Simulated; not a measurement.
# Be_Si in SiO2 (P3_121), charge 0, part 2 of 2

Aim: the structure, spin and electronic states of Be_Si in SiO2 (P3_121) with charge 0. The model is a cell of 72 host atoms with 1 Si taken out and 1 Be put in.

Plane-wave PAW DFT, r2SCAN; relaxation and single points of a defect supercell.

So far: The structure; Relaxing the atoms, r2SCAN.

### 3. Single point

Level of this step: plane-wave PAW DFT, r2SCAN; single point of a neutral defect supercell on the structure relaxed with r2SCAN; PAW set soft_1.

Defect states can disperse in a cell of this size, so the energy is taken again at a 2×2×2 shifted mesh, on the relaxed structure. This run also reports how far each state near the gap is spread, and the spin density at the nuclei.

The sampling is now a 2×2×2 shifted mesh.

The input, q0_M2.point/input.yaml:

```yaml
crystal:
  checkpoint: "../q0_M2.relax.run"
  host: checkpoint
basis:
  ecutwfc: 500
  xc_grid: 2
hamiltonian:
  xc: r2scan
  pseudopotentials: { kind: paw, paw: { folder: soft_1 } }
kpoints:
  mp_grid: { grid: [2, 2, 2], shift: [0.5, 0.5, 0.5] }
magnetization:
  spin_polarized: true
  initial_magnetization: 2
  spin_locking: { lock_magnetization: hard }
scf:
  occupations: { method: fermi_dirac, width: 0.01 }
  max_iter: 100
output:
  forces: true
  eigenvalues: true
  charged_corrections:
    epsilon: [2.49, 2.49, 2.52]
    static_epsilon: [4.64, 4.64, 4.86]
    defect_position: [0.265514, 0.265514, 0.5]
  eigenstates: { localisation: true }
  populations: true
  efg: {}
  band_densities: [{ bands: [v1, v1] }, { bands: [c1, c1] }]
  write_density: true
  write_potential: true
  volumetric_format: npy
  elf: true
checkpoint:
  read: "../q0_M2.relax.run"
  write: "../q0_M2.point.run"
  compress: false
  write_wavefunctions: false
  write_every: 100000
```

Started as:

```console
> dft run input.yaml --threads 4 --pin off --max-ram 15073MiB --backend cpu --events-out ev --progress --plain --runs-dir out
```

Numbers of over 12 decimals in the logs are rounded to 6 here.

Output:

```text
[...]
crystal.checkpoint: the structure is that of <dir>, a `relax` run, at its step 9: its result, under r2scan at a charge of 0 e; 72 atoms read, 0 with a starting moment; crystal.structure_sha256 for this input is
[...]
Crystal: 72 atoms, lattice volume = 908.797 Å³
Basis set: ecut = 500 eV, 23025 PW (Γ), exchange–correlation on 144×144×160 points (8 copies of the dense FFT grid, shifted against one another)
Bands: 264, of which v1, the nominal top of the filled ones, is band 191 counted from 1 (190 counted from 0)
Symmetry: 1 space group operations
[...]
k-points: 4 of 8 (time reversal used)
[...]
Stability of the state it starts from, as read at its close in the collinear treatment: not read, because the mixer in use, unlike msr1, does not test its closes by its own steps (another_mixer); its run was given moments
Starting moments: Σ|m| = 2 μB on 72 of 72 sites; this step starts from the density that it was given
[...]
SCF iter  11: F=-42169.880821 eV  HF=-42169.880821 eV  |F-HF|=4.23e-9  |Δ(HF+E_count)|=   4.79e-9  Δρ=9.66e-7 (↑4.34e-7 ↓9.66e-7)  dr2=1.31e-8  dr2_τ=2.38e-10  dr2_m=1.47e-9  M=2.000 μB ∫|m|=2.249 μB  ethr=1.52e-11  ⟨swp⟩=8.0  Hψ=11592  notcnv=0
SCF 1 converged in 11 iterations: F = -42169.880821 eV  dr2 = 1.31e-8
[...]
this state was not tested for a lower state beside it, because the mixer in use, unlike msr1, does not test its closes by its own steps (another_mixer; see scf.mixing.algorithm and scf.lower_state_search)
SCF converged after 11 iterations
Magnetization: 2.0000 μB (192.0000 up, 190.0000 down)
Absolute magnetization: 2.2496 μB (∫|ρ↑−ρ↓|, with the PAW one-centre terms)
[...]
Per-site moments (μB) at R_I (Å): [(-8.062417594922961e-6, 0.664859), (-0.00105347, 0.664375), (-7.464123637422265e-5, 0.664923), [... 69 left out ...]
Free energy (F): -42169.880821 eV
[...]
Internal energy: -42169.880821 eV  (E = F + TS)
E sigma→0 (E₀):  -42169.880821 eV
Fermi energy:    2.489818 (↑ 5.387248, ↓ 2.489818) eV
[...]
--- Forces (eV/Å), atoms counted from 1 ---
  atom   1  Si    -0.00033480    -0.00129843    -0.00000948
  atom   2  Si    -0.00154025     0.00053345    -0.00123483
  [... 1 atom left out ...]
  atom   4  O      0.00108689    -0.00012995    -0.00061317
  [... 3 atoms left out ...]
  atom   8  O      0.00525527     0.00148846     0.00242002
  atom   9  O     -0.00618254    -0.00183752    -0.00197979
  atom  10  Be     0.00332522    -0.00099155     0.00014637
  [... 1 atom left out ...]
  atom  12  Si     0.00158881    -0.00540075     0.00108675
  [... 1 atom left out ...]
  atom  14  O      0.00837166    -0.00076361    -0.00102330
  [... 1 atom left out ...]
  atom  16  O     -0.00176114    -0.00224887    -0.00097693
  [... 13 atoms left out ...]
  atom  30  Si    -0.00349182    -0.00075380     0.01320373
  [... 7 atoms left out ...]
  atom  38  Si     0.00016612     0.00455425    -0.00376896
  [... 34 atoms left out ...]
  max |Σ_I F_I| component: 1.47e-3 eV/Å
--- PAW observables at the nuclei: V_zz in 10²¹ V/m², potentials from the cell's mean, atoms counted from 1 ---
  [... 2 lines on atoms farther from the defect left out ...]
  atom   2  Si V_zz =    -1.511075   η = 0.3918   by run symmetry: allowed
            electrostatic potential = -1354.132213 V   contact ρ = 12845.374285 e/Å³   contact ρ_s (e/Å³): all electrons -0.105287, valence -0.101383
  [... 2 lines on atoms farther from the defect left out ...]
  atom   4  O  V_zz =    -7.804713   η = 0.6317   by run symmetry: allowed
[...]
atom   8  O  V_zz =    +8.806655   η = 0.2980   by run symmetry: allowed
[...]
atom   9  O  V_zz =   +12.301798   η = 0.9922   by run symmetry: allowed
[...]
atom  10  Be V_zz =    -0.138852   η = 0.1816   by run symmetry: allowed
[...]
atom  12  Si V_zz =    -1.492259   η = 0.4088   by run symmetry: allowed
[...]
atom  14  O  V_zz =   -12.249798   η = 0.9989   by run symmetry: allowed
[...]
atom  16  O  V_zz =    -7.768648   η = 0.6440   by run symmetry: allowed
[...]
atom  30  Si V_zz =    +0.928188   η = 0.2886   by run symmetry: allowed
[...]
atom  38  Si V_zz =    +0.917964   η = 0.3096   by run symmetry: allowed
[...]
--- Band table (eV; the first three rows and the last of 8) ---
[...]
[... further k-points left out ...]
--- Löwdin populations: 72 sites ---
  site symbol       q [e]    m [muB]
     0     Si      2.1985    -0.0002
     1     Si      2.2130    -0.0135
  [... 1 atom left out ...]
     3      O      6.8207     0.3841
  [... 3 atoms left out ...]
     7      O      6.7866     0.0077
     8      O      6.7288     0.5317
     9     Be      0.3750    -0.0107
  [... 1 atom left out ...]
    11     Si      2.2128    -0.0136
  [... 1 atom left out ...]
    13      O      6.7308     0.5289
  [... 1 atom left out ...]
    15      O      6.8190     0.3873
  [... 13 atoms left out ...]
    29     Si      2.2060    -0.0198
  [... 7 atoms left out ...]
    37     Si      2.2061    -0.0199
  [... 34 atoms left out ...]
  spilling = 0.013623 (of n_electrons = 382.000000)
--- Band densities, each state counted as filled ---
  window                                       electrons  max residual (eV)  cut levels
  bands: [v1, v1]                    1.000000 + 1.000000             1.9e-4           0
  bands: [c1, c1]                    1.000000 + 1.000000             3.0e-4           0
```

Elapsed: 5.4 min, on 4 threads of Arm Neoverse V1, shared host; peak memory 6.2 GiB.

In the SCF lines HF is the Harris–Foulkes energy and dr2 the Hartree energy of the density residual, in eV; the loop may stop once dr2 is under the threshold and the program's other checks hold. Hψ counts applications of the Hamiltonian.

Under r2SCAN at a 2×2×2 shifted mesh the largest force component on this structure is 0.01 eV/Å.

From eigenstates.tsv, first k-point; energies on the run's zero. The participation number counts the atoms that a state is spread over, of 72; bands count from 0.

```tsv
spin	band	energy (eV)	occupation	participation	largest share on	share
down	184	1.740	1.00	29.1	O44	0.08
down	185	1.780	1.00	34.3	O33	0.06
down	186	1.824	1.00	25.7	O16	0.11
down	187	1.929	1.00	10.9	O9	0.17
down	188	1.998	1.00	9.1	O4	0.21
down	189	2.212	1.00	8.6	O9	0.17
down	190	2.772	0.00	4.9	O9	0.31
down	191	2.900	0.00	5.7	O16	0.25
down	192	9.353	0.00	65.4	O61	0.02
down	193	10.032	0.00	55.1	O49	0.03
down	194	10.116	0.00	51.0	O13	0.04
up	186	1.689	1.00	38.5	O5	0.05
up	187	1.728	1.00	39.5	O70	0.05
up	188	1.755	1.00	39.2	O71	0.05
up	189	1.768	1.00	32.3	O60	0.07
up	190	1.817	1.00	35.9	O16	0.07
up	191	1.852	1.00	24.9	O14	0.10
up	192	9.336	0.00	65.8	O61	0.02
up	193	10.014	0.00	55.3	O40	0.03
up	194	10.093	0.00	51.5	O13	0.04
up	195	10.261	0.00	59.7	O67	0.03
up	196	10.751	0.00	55.8	O34	0.03
```

Under r2SCAN at the first k-point of a 2×2×2 shifted mesh, the highest filled state is spin down, spread over 9 of 72 atoms, and the lowest empty one, 0.56 eV above it, is spin down, spread over 5 of 72 atoms.

Valence electrons by atom (Löwdin), nearest atoms first, with the excess over far atoms of the same element, which can also hold differences between inequivalent host sites (the log counts sites from 0):

```tsv
atom	distance from the centre (Å)	electrons	excess
Be10	0.03	0.375	-
O16	1.58	6.819	0.028
O9	1.58	6.729	-0.063
O14	1.59	6.731	-0.061
O4	1.59	6.821	0.029
Si12	3.05	2.213	0.015
Si2	3.06	2.213	0.015
Si38	3.07	2.206	0.008
```

The largest moments in the atoms' spheres: O9 0.39, O14 0.38, O16 0.28, O4 0.28, O40 0.04, O34 0.04 μB.

Isotropic hyperfine couplings from the contact spin densities (Fermi contact term with core polarisation, no dipolar part), the largest:

```tsv
atom	isotope	distance from the centre (Å)	contact spin density (e/Å³)	A (MHz)
O9	17O	1.58	0.498	-22.4
O14	17O	1.59	0.495	-22.2
O16	17O	1.58	0.467	-21.0
O4	17O	1.59	0.461	-20.7
Si38	29Si	3.07	-0.209	13.8
Si30	29Si	3.07	-0.208	13.7
Si2	29Si	3.06	-0.105	6.9
Si12	29Si	3.05	-0.104	6.9
Be10	9Be	0.03	-0.0771	3.6
O40	17O	4.01	0.0343	-1.5
```

Spin density in the ac plane at fractional y = 0.266, through the centre, with atoms of Si and O and Be within 0.45 Å of it.

Values in e/Å³, 13 rows by 16 columns, each cell a mean:
```
 0.00  0.00  0.00  0.00  0.00  0.00  0.00  0.00  0.00  0.00  0.00  0.00  0.00  0.00  0.00  0.00
 0.00  0.00  0.00  0.00  0.00  0.00  0.00  0.00  0.00  0.00  0.00  0.00  0.00  0.00  0.00  0.00
 0.00  0.00  0.00  0.00  0.00  0.00  0.00  0.00  0.00  0.00  0.00  0.00  0.00  0.00  0.00  0.00
 0.00  0.00  0.00  0.00  0.00  0.00  0.00  0.00  0.00  0.00  0.00  0.00  0.00  0.00  0.00  0.00
 0.00  0.00  0.00  0.00  0.00  0.00  0.00  0.00  0.00  0.00  0.00  0.00  0.00  0.00  0.00  0.00
 0.00  0.00  0.00 -0.01 -0.01  0.00  0.00  0.00  0.00  0.00  0.00  0.00  0.00  0.00  0.00  0.00
 0.00  0.00  0.00  0.00  0.00 -0.01  0.13  0.13  0.01  0.00  0.00  0.00  0.00  0.00  0.01  0.01
 0.00  0.01  0.09  0.08  0.00  0.08  0.27  0.13  0.01  0.00  0.01  0.00  0.00  0.00  0.01  0.01
 0.00  0.00  0.09  0.08  0.00  0.02  0.05  0.00  0.00  0.00  0.00  0.00  0.00  0.00  0.00  0.00
 0.00  0.00  0.00  0.00  0.00  0.00  0.00  0.00  0.00  0.00  0.00  0.00  0.00  0.00  0.00  0.00
 0.00  0.00  0.00  0.00  0.00  0.00  0.00  0.00  0.00  0.00  0.00  0.00  0.00  0.00  0.00  0.00
 0.00  0.00  0.00  0.00  0.00  0.00  0.00  0.00  0.00  0.00  0.00  0.00  0.00  0.00  0.00  0.00
 0.00  0.00  0.00  0.00  0.00  0.00  0.00  0.00  0.00  0.00  0.00  0.00  0.00  0.00  0.00  0.00
```
Columns run along a (9.8 Å), rows up along c (10.8 Å). Atoms in or near the plane, at fractional coordinates: Si at (0.27, 0.00), Si at (0.00, 0.33), O at (0.42, 0.43), Be at (0.26, 0.50), Si at (0.00, 0.83), O at (0.43, 0.94), Si at (0.77, 0.00), Si at (0.50, 0.33), O at (0.92, 0.44), Si at (0.76, 0.50), Si at (0.50, 0.83), O at (0.93, 0.94).

Electrostatic potential energy in the ac plane at fractional y = 0.266, through the centre, with atoms of Si and O and Be within 0.45 Å of it. With pseudopotentials it is smooth inside the atoms' cores, unlike the true potential.

Ten even steps from '_' (-32 eV) to '@' (10 eV), each cell a mean:
```
@@@@@@@@%%==__::..::::__..**@@@@@@@@##==..::..::::____++
####%%##======--==**::____--####%%##======--==**::____--
..::++++::::##%%%%%%##==--::..::++++..::##%%%%%%##==--::
::__::****##@@@@@@@@@@##==__::..::****##@@@@@@@@@@##==__
..__--##@@@@@@@@@@@@@@%%++__..__--##@@@@@@@@@@@@@@%%++..
==++##%%@@@@@@@@@@@@@@%%##++====##%%@@@@@@@@@@@@@@%%##++
%%%%@@@@@@@@@@@@@@@@@@@@@@%%%%%%%%@@@@@@@@@@@@@@@@@@@@%%
@@@@@@@@@@@@@@@@@@@@@@@@@@@@@@@@@@@@@@@@@@@@@@@@@@@@@@@@
@@@@@@@@@@@@@@@@@@@@@@@@@@@@@@@@@@@@@@@@@@@@@@@@@@@@@@@@
@@@@@@@@@@@@@@%%%%@@@@@@@@@@@@@@@@@@@@%%##**##%%@@@@@@@@
@@@@@@@@@@%%**==++##@@@@@@@@@@@@@@@@%%++::__..==%%@@@@@@
@@@@@@@@@@**::__..++%%%%@@@@@@@@@@@@##::..++::..**##%%@@
@@@@@@@@%%##--..::**==::==%%@@@@@@%%##==__::..::::..::##
####%%##====##**####..____++##%%%%**--====--==**..____==
..::++==..::##@@@@%%==::::--::--++==::==%%%%%%%%**--::::
::..::****##@@@@@@@@%%##==__::__::**##%%@@@@@@@@@@%%==__
..__::##@@@@@@@@@@@@@@##==__..__--##@@@@@@@@@@@@@@%%++__
====##%%@@@@@@@@@@@@@@%%##==--==##%%@@@@@@@@@@@@@@%%##++
%%%%%%@@@@@@@@@@@@@@@@@@@@%%####%%@@@@@@@@@@@@@@@@@@@@%%
@@@@@@@@@@@@@@@@@@@@@@@@@@@@@@@@@@@@@@@@@@@@@@@@@@@@@@@@
@@@@@@@@@@@@@@@@@@@@@@@@@@@@@@@@@@@@@@@@@@@@@@@@@@@@@@@@
@@@@@@@@@@%%######%%@@@@@@@@@@@@@@@@@@%%##**##%%@@@@@@@@
@@@@@@@@%%**::....==##@@@@@@@@@@@@@@%%**::....==##@@@@@@
@@@@@@@@##--..++::..**##%%@@@@@@@@@@##--..++::..**####@@
```
Columns run along a (9.8 Å; values clipped at the 3rd and 97th percentile), rows up along c (10.8 Å). Atoms in or near the plane, at fractional coordinates: Si at (0.27, 0.00), Si at (0.00, 0.33), O at (0.42, 0.43), Be at (0.26, 0.50), Si at (0.00, 0.83), O at (0.43, 0.94), Si at (0.77, 0.00), Si at (0.50, 0.33), O at (0.92, 0.44), Si at (0.76, 0.50), Si at (0.50, 0.83), O at (0.93, 0.94).

Valence density in the ac plane at fractional y = 0.266, through the centre, with atoms of Si and O and Be within 0.45 Å of it. It is the smooth field of the valence electrons, not physical close to the nuclei.

Values in e/Å³, 13 rows by 16 columns, each cell a mean:
```
0.3 0.3 0.9 0.8 0.3 1.1 4.2 2.6 0.3 0.3 0.9 0.8 0.3 1.1 4.5 2.9
0.3 0.7 1.9 1.2 0.2 0.3 1.3 1.1 0.3 0.7 2.0 1.2 0.2 0.3 1.2 1.1
0.4 0.3 0.3 0.2 0.0 0.0 0.1 0.3 0.4 0.3 0.3 0.2 0.0 0.0 0.1 0.3
0.6 0.3 0.1 0.0 0.0 0.0 0.1 0.3 0.6 0.3 0.1 0.0 0.0 0.0 0.1 0.3
0.1 0.1 0.0 0.1 0.1 0.1 0.0 0.1 0.1 0.1 0.0 0.1 0.2 0.1 0.0 0.1
0.0 0.0 0.1 0.2 0.2 0.1 0.1 0.0 0.0 0.0 0.1 0.2 0.3 0.2 0.1 0.1
0.1 0.1 0.3 0.3 0.2 0.6 1.3 0.5 0.1 0.1 0.4 0.4 0.2 0.8 2.1 1.0
0.4 0.6 2.1 1.3 0.3 1.0 4.0 1.9 0.3 0.8 2.1 1.1 0.3 1.0 4.0 2.3
0.2 0.5 1.0 0.5 0.1 0.1 0.5 0.5 0.2 0.5 0.8 0.4 0.1 0.1 0.4 0.4
0.6 0.3 0.1 0.0 0.0 0.0 0.1 0.3 0.7 0.4 0.1 0.0 0.0 0.0 0.1 0.3
0.3 0.2 0.0 0.0 0.1 0.0 0.0 0.2 0.5 0.3 0.1 0.0 0.1 0.0 0.0 0.2
0.0 0.0 0.1 0.2 0.3 0.1 0.0 0.0 0.1 0.0 0.1 0.2 0.3 0.1 0.0 0.0
0.1 0.0 0.1 0.2 0.2 0.3 0.5 0.3 0.1 0.0 0.1 0.2 0.2 0.4 0.6 0.4
```
Columns run along a (9.8 Å), rows up along c (10.8 Å). Atoms in or near the plane, at fractional coordinates: Si at (0.27, 0.00), Si at (0.00, 0.33), O at (0.42, 0.43), Be at (0.26, 0.50), Si at (0.00, 0.83), O at (0.43, 0.94), Si at (0.77, 0.00), Si at (0.50, 0.33), O at (0.92, 0.44), Si at (0.76, 0.50), Si at (0.50, 0.83), O at (0.93, 0.94).

From the caveats of place-levels on the r2SCAN run of this state at a 2×2×2 shifted mesh, each cut to its opening words:

- charge 0 (2 μB): its displacements don't fall off away from the defect: farther atoms stand 0.028 Å off the host's places
- charge 0 (2 μB): flagged: stability check not made

### 4. Outcome

| Property | Result |
| --- | --- |
| charge | 0 |
| total moment | 2.00 μB, locked in the input |
| energy gained in the first finished relaxation of this state as set up | 3.01 eV, from the randomly displaced start |
| largest displacement from the ideal sites | 0.18 Å |
| neighbours of Be10 | O 1.57, O 1.57, O 1.60, O 1.60, Si 3.04, Si 3.04, Si 3.08, Si 3.08 Å |
| move of Be10 off its site | 0.03 Å |
| highest filled state at the first k-point | spin down, spread over 9 of 72 atoms |
| lowest empty state at the first k-point | 0.56 eV above it, spin down, spread over 5 of 72 atoms |
| largest moment in an atom's sphere | 0.39 μB on O9; 1 other comes within a tenth of that |
| largest contact hyperfine coupling | -22 MHz (17O, O9) |

What this shows: At charge 0 the cell relaxes by 3.01 eV from its start (a figure that depends in part on that start) in its first finished relaxation; after the last one (r2SCAN) atoms stand up to 0.18 Å from the ideal sites; at the first k-point the highest filled state is spread over 9 of 72 atoms and the lowest empty one lies 0.56 eV above it. place-levels (r2SCAN) holds charge 0 at 2 μB (lowest) and 0 μB (0.59 eV over the lowest), and puts (+1/0) at 0.07 eV and (0/−1) at 1.32 eV above the valence top, with a gap of 6.60 eV. The energy fell by 3.011 eV from the randomly displaced start; against the sites as typed, O9 ends farthest off, by 0.18 Å, once the mean shift is taken out. What this leaves open: r2SCAN makes the gap too small and tends to spread out bound carriers.

[Logs are printed without paths, hosts, clocks, repeated set-up lines and the standing remarks that a program may print on its own settings, such as how far it seeks lower states.]

[Hosts, paths, dates, database ids (printed as entryN), source tags and the programs' standing remarks are cut or masked in the printed files.]

[A defect's name tells the site on which it was built; relaxed atoms can leave that site.]

[For some hosts the program warned that the k-mesh of the response run may be too coarse for force constants and the static dielectric constant; such warnings are not shown here.]
